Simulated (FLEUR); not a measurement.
# How all numerical settings together moves the magnetism of BeCo, part 2 of 2

Aim: see how far the moments and order energies of BeCo move with all numerical settings together, and what each rung costs.

FLEUR MaX-R8.1; PBE; all-electron FLAPW, Dirac cores, scalar-relativistic bands.

So far, largest spin moment in the muffin-tin sphere (μB): step 4 (rung 2 (Kmax 3.2 1/bohr, mesh 8×8×8), start ferro +) 0.443.

## (6) Rung 3 (Kmax 4 1/bohr, mesh 10×10×10), start ferro +

The k list default-1 (kpts.xml, not shown) is a Γ-centred 10×10×10 mesh.

Input file inp.xml:

```
<?xml version="1.0" encoding="UTF-8" standalone="no"?>
<fleurInput fleurInputVersion="0.39">
   <comment>
      BeCo
   </comment>
   <calculationSetup>
      <cutoffs Kmax="4.0" Gmax="12.0" GmaxXC="12.0" numbands="0"/>
      <scfLoop itmax="90" minDistance="0.00002" maxIterBroyd="15" imix="Anderson" alpha="0.05" precondParam="0.0" spinf="2.0" sdNocoIR="T"/>
      <coreElectrons ctail="T" frcor="F" kcrel="0" coretail_lmax="0"/>
      <xcFunctional name="pbe" relativisticCorrections="F"/>
      <magnetism jspins="2"/>
      <soc l_soc="F" theta="0.0" phi="0.0" spav="F"/>
      <expertModes spex="0" secvar="F"/>
      <geometryOptimization l_f="F" forcealpha="1.0" forcemix="BFGS" epsdisp="0.00001" epsforce="0.00001"/>
      <ldaU l_linMix="F" mixParam="0.05" spinf="1.0"/>
   </calculationSetup>
   <cell>
      <bzIntegration valenceElectrons="19.0" mode="hist" fermiSmearingEnergy="0.00183747">
         <kPointListSelection listName="default-1"/>
         <xi:include xmlns:xi="http://www.w3.org/2001/XInclude" href="kpts.xml"> </xi:include>
      </bzIntegration>
      <xi:include xmlns:xi="http://www.w3.org/2001/XInclude" href="sym.xml"> </xi:include>
      <bulkLattice scale="1.0">
         <bravaisMatrix>
            <row-1>    4.9246262807075993     0.0000000000000000     0.0000000000000000</row-1>
            <row-2>    0.0000000000000000     4.9246262807075993     0.0000000000000000</row-2>
            <row-3>    0.0000000000000000     0.0000000000000000     4.9246262807075993</row-3>
         </bravaisMatrix>
      </bulkLattice>
   </cell>
   <atomSpecies>
      <species name="Beryllium (Be)" element="Be" atomicNumber="4">
         <mtSphere radius="1.5" gridPoints="497" logIncrement="0.02"/>
         <atomicCutoffs lmax="8" lnonsphr="6"/>
         <electronConfig flipSpins="F">
            <coreConfig>(1s1/2)</coreConfig>
            <valenceConfig>(2s1/2)</valenceConfig>
         </electronConfig>
         <energyParameters s="2" p="2" d="3" f="4"/>
      </species>
      <species name="Cobalt (Co2.001" element="Co" atomicNumber="27">
         <mtSphere radius="2.4" gridPoints="793" logIncrement="0.015"/>
         <atomicCutoffs lmax="8" lnonsphr="6"/>
         <electronConfig flipSpins="F">
            <coreConfig>(1s1/2) (2s1/2) (2p1/2) (2p3/2)</coreConfig>
            <valenceConfig>(3s1/2) (3p1/2) (3p3/2) (4s1/2) (3d3/2) (3d5/2)</valenceConfig>
            <stateOccupation state="(3d3/2)" spinUp="1.5005" spinDown="1.2995"/>
            <stateOccupation state="(3d5/2)" spinUp="3.0" spinDown="1.2"/>
         </electronConfig>
         <energyParameters s="4" p="4" d="3" f="4"/>
         <lo type="SCLO" l="0" n="3" eDeriv="0"/>
         <lo type="SCLO" l="1" n="3" eDeriv="0"/>
      </species>
   </atomSpecies>
   <atomGroups>
      <atomGroup species="Beryllium (Be)">
         <relPos label="                   1">.0000000000 .0000000000 .0000000000</relPos>
         <force calculate="T" relaxXYZ="TTT"/>
      </atomGroup>
      <atomGroup species="Cobalt (Co2.001">
         <relPos label="                   2">1.000/2.000 1.000/2.000 1.000/2.000</relPos>
         <force calculate="T" relaxXYZ="TTT"/>
      </atomGroup>
   </atomGroups>
   <output dos="F" band="F" slice="F">
      <bandDOS minEnergy="-.5*Htr" maxEnergy="0.5*Htr" sigma="0.015" storeEVData="T"/>
      <plotting iplot="0" polar="F">
         <plot TwoD="T" vec1="  1.0  0.0  0.0" vec2="  0.0  1.0  0.0" vec3="  0.0  0.0  1.0" zero="  0.0  0.0  0.0" file="plot"/>
      </plotting>
      <moessbauerParams electricFieldGradient="F" isomerShift="F" coreHyperfine="F" valenceHyperfine="F"/>
   </output>
</fleurInput>
```

Input file crystal.txt:

```
BeCo
&input film=F cartesian=F /
2.60600000000  0.00000000000  0.00000000000
0.00000000000  2.60600000000  0.00000000000
0.00000000000  0.00000000000  2.60600000000
1.8897261246
1.0 1.0 1.0

2
4 0.00000000000  0.00000000000  0.00000000000
27 0.50000000000  0.50000000000  0.50000000000 : 2.001

&kpt div1=10 div2=10 div3=10 gamma=T /
```

The run is started by

```console
$ OMP_NUM_THREADS=1 inpgen -f crystal.txt > inpgen.log  # inp.xml is then edited as shown
$ OMP_NUM_THREADS=1 mpirun -n 4 fleur_MPI > fleur.log
```

It took 14 s on 4 MPI ranks of Intel Xeon Platinum 8488C (Sapphire Rapids), shared host; peak memory 0.23 GiB; 53 s of CPU time.

Read from the output:

- free energy: -38320.9932 eV
- program's band gap on this mesh (in a metal only a level spacing): 0.005624 eV
- magnetization: 0.4152 μB
- final state: ferromagnetic
- largest moment: 0.4465 μB

The largest moment is that of rung 2, at 2.2 times its CPU time.

## (7) Rung 3 (Kmax 4 1/bohr, mesh 5×10×10), start antiferro q=(1/2,1/2,1/2) +-

The k list default-1 (kpts.xml, not shown) is a Γ-centred 5×10×10 mesh.

Changes to inp.xml since step 6:

```diff
@@ -17,3 +17,3 @@
    <cell>
-      <bzIntegration valenceElectrons="19.0" mode="hist" fermiSmearingEnergy="0.00183747">
+      <bzIntegration valenceElectrons="38.0" mode="hist" fermiSmearingEnergy="0.00183747">
          <kPointListSelection listName="default-1"/>
@@ -24,5 +24,5 @@
          <bravaisMatrix>
-            <row-1>    4.9246262807075993     0.0000000000000000     0.0000000000000000</row-1>
-            <row-2>    0.0000000000000000     4.9246262807075993     0.0000000000000000</row-2>
-            <row-3>    0.0000000000000000     0.0000000000000000     4.9246262807075993</row-3>
+            <row-1>    9.8492525614151987     0.0000000000000000     0.0000000000000000</row-1>
+            <row-2>    4.9246262807075993     4.9246262807075993     0.0000000000000000</row-2>
+            <row-3>    4.9246262807075993     0.0000000000000000     4.9246262807075993</row-3>
          </bravaisMatrix>
@@ -53,2 +53,15 @@
       </species>
+      <species name="Cobalt (Co-2.001" element="Co" atomicNumber="27">
+         <mtSphere radius="2.4" gridPoints="793" logIncrement="0.015"/>
+         <atomicCutoffs lmax="8" lnonsphr="6"/>
+         <electronConfig flipSpins="F">
+            <coreConfig>(1s1/2) (2s1/2) (2p1/2) (2p3/2)</coreConfig>
+            <valenceConfig>(3s1/2) (3p1/2) (3p3/2) (4s1/2) (3d3/2) (3d5/2)</valenceConfig>
+            <stateOccupation state="(3d3/2)" spinUp="1.2995" spinDown="1.5005"/>
+            <stateOccupation state="(3d5/2)" spinUp="1.2" spinDown="3.0"/>
+         </electronConfig>
+         <energyParameters s="4" p="4" d="3" f="4"/>
+         <lo type="SCLO" l="0" n="3" eDeriv="0"/>
+         <lo type="SCLO" l="1" n="3" eDeriv="0"/>
+      </species>
    </atomSpecies>
@@ -56,3 +69,4 @@
       <atomGroup species="Beryllium (Be)">
-         <relPos label="                   1">.0000000000 .0000000000 .0000000000</relPos>
+         <relPos label="                   1">-1.000/4.000 .0000000000 .0000000000</relPos>
+         <relPos label="                   2">1.000/4.000 .0000000000 .0000000000</relPos>
          <force calculate="T" relaxXYZ="TTT"/>
@@ -60,3 +74,7 @@
       <atomGroup species="Cobalt (Co2.001">
-         <relPos label="                   2">1.000/2.000 1.000/2.000 1.000/2.000</relPos>
+         <relPos label="                   3">1.000/2.000 1.000/2.000 1.000/2.000</relPos>
+         <force calculate="T" relaxXYZ="TTT"/>
+      </atomGroup>
+      <atomGroup species="Cobalt (Co-2.001">
+         <relPos label="                   4">.0000000000 1.000/2.000 1.000/2.000</relPos>
          <force calculate="T" relaxXYZ="TTT"/>
```

Input file crystal.txt:

```
BeCo
&input film=F cartesian=F /
5.21200000000  0.00000000000  0.00000000000
2.60600000000  2.60600000000  0.00000000000
2.60600000000  0.00000000000  2.60600000000
1.8897261246
1.0 1.0 1.0

4
4 0.00000000000  0.00000000000  0.00000000000
4 0.50000000000  0.00000000000  0.00000000000
27 0.75000000000  0.50000000000  0.50000000000 : 2.001
27 0.25000000000  0.50000000000  0.50000000000 : -2.001

&kpt div1=5 div2=10 div3=10 gamma=T /
```

Elapsed: 38 s, on 4 MPI ranks; peak memory 0.29 GiB; 2.5 min of CPU time.

Numbers from this step:

| Quantity | Value |
| --- | --- |
| free energy | -76641.9750 eV |
| program's band gap on this mesh (in a metal only a level spacing) | 1.00e-10 eV |
| final state | non-magnetic |

This start lies +5.7 meV a seeded atom from the first, a change of -6.0 meV since rung 2; its moments have collapsed.

## (8) Rung 4 (Kmax 4.6 1/bohr, mesh 14×14×14), start ferro +

The k list default-1 (kpts.xml, not shown) is a Γ-centred 14×14×14 mesh.

Input file inp.xml:

```
<?xml version="1.0" encoding="UTF-8" standalone="no"?>
<fleurInput fleurInputVersion="0.39">
   <comment>
      BeCo
   </comment>
   <calculationSetup>
      <cutoffs Kmax="4.6" Gmax="13.8" GmaxXC="13.8" numbands="0"/>
      <scfLoop itmax="90" minDistance="0.00002" maxIterBroyd="15" imix="Anderson" alpha="0.05" precondParam="0.0" spinf="2.0" sdNocoIR="T"/>
      <coreElectrons ctail="T" frcor="F" kcrel="0" coretail_lmax="0"/>
      <xcFunctional name="pbe" relativisticCorrections="F"/>
      <magnetism jspins="2"/>
      <soc l_soc="F" theta="0.0" phi="0.0" spav="F"/>
      <expertModes spex="0" secvar="F"/>
      <geometryOptimization l_f="F" forcealpha="1.0" forcemix="BFGS" epsdisp="0.00001" epsforce="0.00001"/>
      <ldaU l_linMix="F" mixParam="0.05" spinf="1.0"/>
   </calculationSetup>
   <cell>
      <bzIntegration valenceElectrons="19.0" mode="hist" fermiSmearingEnergy="0.00183747">
         <kPointListSelection listName="default-1"/>
         <xi:include xmlns:xi="http://www.w3.org/2001/XInclude" href="kpts.xml"> </xi:include>
      </bzIntegration>
      <xi:include xmlns:xi="http://www.w3.org/2001/XInclude" href="sym.xml"> </xi:include>
      <bulkLattice scale="1.0">
         <bravaisMatrix>
            <row-1>    4.9246262807075993     0.0000000000000000     0.0000000000000000</row-1>
            <row-2>    0.0000000000000000     4.9246262807075993     0.0000000000000000</row-2>
            <row-3>    0.0000000000000000     0.0000000000000000     4.9246262807075993</row-3>
         </bravaisMatrix>
      </bulkLattice>
   </cell>
   <atomSpecies>
      <species name="Beryllium (Be)" element="Be" atomicNumber="4">
         <mtSphere radius="1.5" gridPoints="497" logIncrement="0.02"/>
         <atomicCutoffs lmax="10" lnonsphr="8"/>
         <electronConfig flipSpins="F">
            <coreConfig>(1s1/2)</coreConfig>
            <valenceConfig>(2s1/2)</valenceConfig>
         </electronConfig>
         <energyParameters s="2" p="2" d="3" f="4"/>
      </species>
      <species name="Cobalt (Co2.001" element="Co" atomicNumber="27">
         <mtSphere radius="2.4" gridPoints="793" logIncrement="0.015"/>
         <atomicCutoffs lmax="10" lnonsphr="8"/>
         <electronConfig flipSpins="F">
            <coreConfig>(1s1/2) (2s1/2) (2p1/2) (2p3/2)</coreConfig>
            <valenceConfig>(3s1/2) (3p1/2) (3p3/2) (4s1/2) (3d3/2) (3d5/2)</valenceConfig>
            <stateOccupation state="(3d3/2)" spinUp="1.5005" spinDown="1.2995"/>
            <stateOccupation state="(3d5/2)" spinUp="3.0" spinDown="1.2"/>
         </electronConfig>
         <energyParameters s="4" p="4" d="3" f="4"/>
         <lo type="SCLO" l="0" n="3" eDeriv="0"/>
         <lo type="SCLO" l="1" n="3" eDeriv="0"/>
      </species>
   </atomSpecies>
   <atomGroups>
      <atomGroup species="Beryllium (Be)">
         <relPos label="                   1">.0000000000 .0000000000 .0000000000</relPos>
         <force calculate="T" relaxXYZ="TTT"/>
      </atomGroup>
      <atomGroup species="Cobalt (Co2.001">
         <relPos label="                   2">1.000/2.000 1.000/2.000 1.000/2.000</relPos>
         <force calculate="T" relaxXYZ="TTT"/>
      </atomGroup>
   </atomGroups>
   <output dos="F" band="F" slice="F">
      <bandDOS minEnergy="-.5*Htr" maxEnergy="0.5*Htr" sigma="0.015" storeEVData="T"/>
      <plotting iplot="0" polar="F">
         <plot TwoD="T" vec1="  1.0  0.0  0.0" vec2="  0.0  1.0  0.0" vec3="  0.0  0.0  1.0" zero="  0.0  0.0  0.0" file="plot"/>
      </plotting>
      <moessbauerParams electricFieldGradient="F" isomerShift="F" coreHyperfine="F" valenceHyperfine="F"/>
   </output>
</fleurInput>
```

Input file crystal.txt:

```
BeCo
&input film=F cartesian=F /
2.60600000000  0.00000000000  0.00000000000
0.00000000000  2.60600000000  0.00000000000
0.00000000000  0.00000000000  2.60600000000
1.8897261246
1.0 1.0 1.0

2
4 0.00000000000  0.00000000000  0.00000000000
27 0.50000000000  0.50000000000  0.50000000000 : 2.001

&kpt div1=14 div2=14 div3=14 gamma=T /
```

Elapsed: 34 s, on 4 MPI ranks; peak memory 0.26 GiB; 2.3 min of CPU time.

Numbers from this step:

| Property | Result |
| --- | --- |
| free energy | -38321.0079 eV |
| program's band gap on this mesh (in a metal only a level spacing) | 0.01539 eV |
| magnetization | 0.3796 μB |
| final state | ferromagnetic |
| largest moment | 0.4136 μB |

The largest moment moves by -0.03 μB from rung 3, at 2.5 times its CPU time.

## (9) Rung 4 (Kmax 4.6 1/bohr, mesh 7×14×14), start antiferro q=(1/2,1/2,1/2) +-

The k list default-1 (kpts.xml, not shown) is a Γ-centred 7×14×14 mesh.

Changes to inp.xml since step 8:

```diff
@@ -17,3 +17,3 @@
    <cell>
-      <bzIntegration valenceElectrons="19.0" mode="hist" fermiSmearingEnergy="0.00183747">
+      <bzIntegration valenceElectrons="38.0" mode="hist" fermiSmearingEnergy="0.00183747">
          <kPointListSelection listName="default-1"/>
@@ -24,5 +24,5 @@
          <bravaisMatrix>
-            <row-1>    4.9246262807075993     0.0000000000000000     0.0000000000000000</row-1>
-            <row-2>    0.0000000000000000     4.9246262807075993     0.0000000000000000</row-2>
-            <row-3>    0.0000000000000000     0.0000000000000000     4.9246262807075993</row-3>
+            <row-1>    9.8492525614151987     0.0000000000000000     0.0000000000000000</row-1>
+            <row-2>    4.9246262807075993     4.9246262807075993     0.0000000000000000</row-2>
+            <row-3>    4.9246262807075993     0.0000000000000000     4.9246262807075993</row-3>
          </bravaisMatrix>
@@ -53,2 +53,15 @@
       </species>
+      <species name="Cobalt (Co-2.001" element="Co" atomicNumber="27">
+         <mtSphere radius="2.4" gridPoints="793" logIncrement="0.015"/>
+         <atomicCutoffs lmax="10" lnonsphr="8"/>
+         <electronConfig flipSpins="F">
+            <coreConfig>(1s1/2) (2s1/2) (2p1/2) (2p3/2)</coreConfig>
+            <valenceConfig>(3s1/2) (3p1/2) (3p3/2) (4s1/2) (3d3/2) (3d5/2)</valenceConfig>
+            <stateOccupation state="(3d3/2)" spinUp="1.2995" spinDown="1.5005"/>
+            <stateOccupation state="(3d5/2)" spinUp="1.2" spinDown="3.0"/>
+         </electronConfig>
+         <energyParameters s="4" p="4" d="3" f="4"/>
+         <lo type="SCLO" l="0" n="3" eDeriv="0"/>
+         <lo type="SCLO" l="1" n="3" eDeriv="0"/>
+      </species>
    </atomSpecies>
@@ -56,3 +69,4 @@
       <atomGroup species="Beryllium (Be)">
-         <relPos label="                   1">.0000000000 .0000000000 .0000000000</relPos>
+         <relPos label="                   1">-1.000/4.000 .0000000000 .0000000000</relPos>
+         <relPos label="                   2">1.000/4.000 .0000000000 .0000000000</relPos>
          <force calculate="T" relaxXYZ="TTT"/>
@@ -60,3 +74,7 @@
       <atomGroup species="Cobalt (Co2.001">
-         <relPos label="                   2">1.000/2.000 1.000/2.000 1.000/2.000</relPos>
+         <relPos label="                   3">1.000/2.000 1.000/2.000 1.000/2.000</relPos>
+         <force calculate="T" relaxXYZ="TTT"/>
+      </atomGroup>
+      <atomGroup species="Cobalt (Co-2.001">
+         <relPos label="                   4">.0000000000 1.000/2.000 1.000/2.000</relPos>
          <force calculate="T" relaxXYZ="TTT"/>
```

Input file crystal.txt:

```
BeCo
&input film=F cartesian=F /
5.21200000000  0.00000000000  0.00000000000
2.60600000000  2.60600000000  0.00000000000
2.60600000000  0.00000000000  2.60600000000
1.8897261246
1.0 1.0 1.0

4
4 0.00000000000  0.00000000000  0.00000000000
4 0.50000000000  0.00000000000  0.00000000000
27 0.75000000000  0.50000000000  0.50000000000 : 2.001
27 0.25000000000  0.50000000000  0.50000000000 : -2.001

&kpt div1=7 div2=14 div3=14 gamma=T /
```

Wall time 2.6 min (4 MPI ranks); peak memory 0.36 GiB; 10 min of CPU time.

Read from the output:

```yaml
free_energy: -76641.9987 eV
program_s_band_gap_on_this_mesh_in_a_metal_only_a_level_spacing: 3.94e-8 eV
final_state: non-magnetic
```

This start lies +8.6 meV a seeded atom from the first, a change of +2.8 meV since rung 3; its moments have collapsed.

## (10) Side by side

Ladder, by row:

| rung | Kmax (1/bohr) | mesh | lmax, lnonsphr | state from the first start | state from the second start | second less first (meV a seeded atom) | moment, first (μB) | moment, second (μB) | CPU time (s), all starts |
| --- | --- | --- | --- | --- | --- | --- | --- | --- | --- |
| 1 | 2.6 | 4x4x4 | 6, 4 | non-magnetic | non-magnetic | -0.08736 | 0 | 0 | 45.38 |
| 2 | 3.2 | 8x8x8 | 6, 6 | ferromagnetic | non-magnetic | 11.71 | 0.4432 | 0 | 79.54 |
| 3 | 4 | 10x10x10 | 8, 6 | ferromagnetic | non-magnetic | 5.735 | 0.4465 | 0 | 203.3 |
| 4 | 4.6 | 14x14x14 | 10, 8 | ferromagnetic | non-magnetic | 8.577 | 0.4136 | 0 | 753.8 |

## (11) Outcome

- range of the moment in the table, first start: 0 to 0.447 μB
- range of CPU time: 45 s to 13 min
- range of the energy difference: -0.0874 to 11.7 meV a seeded atom

In words: Only the last rung can serve as the reference, and the rung before it is still 2.8 meV away, so convergence is not shown. Differences are of free energies, so a wide smearing enters them. The end states change along the ladder, as the table shows.

[Logs and program files are shortened in this print: banners, set-up blocks, solver, clock and traceback lines can be left out without a mark of their own.]

[Logs are printed without paths, hosts, clocks, repeated set-up lines and the standing remarks that a program may print on its own settings, such as how far it seeks lower states.]

[Hosts, paths, dates, database ids (printed as entryN), source tags and the programs' standing remarks are cut or masked in the printed files.]

[Where a cell is said to come from a database of computed structures, the database is the Materials Project.]
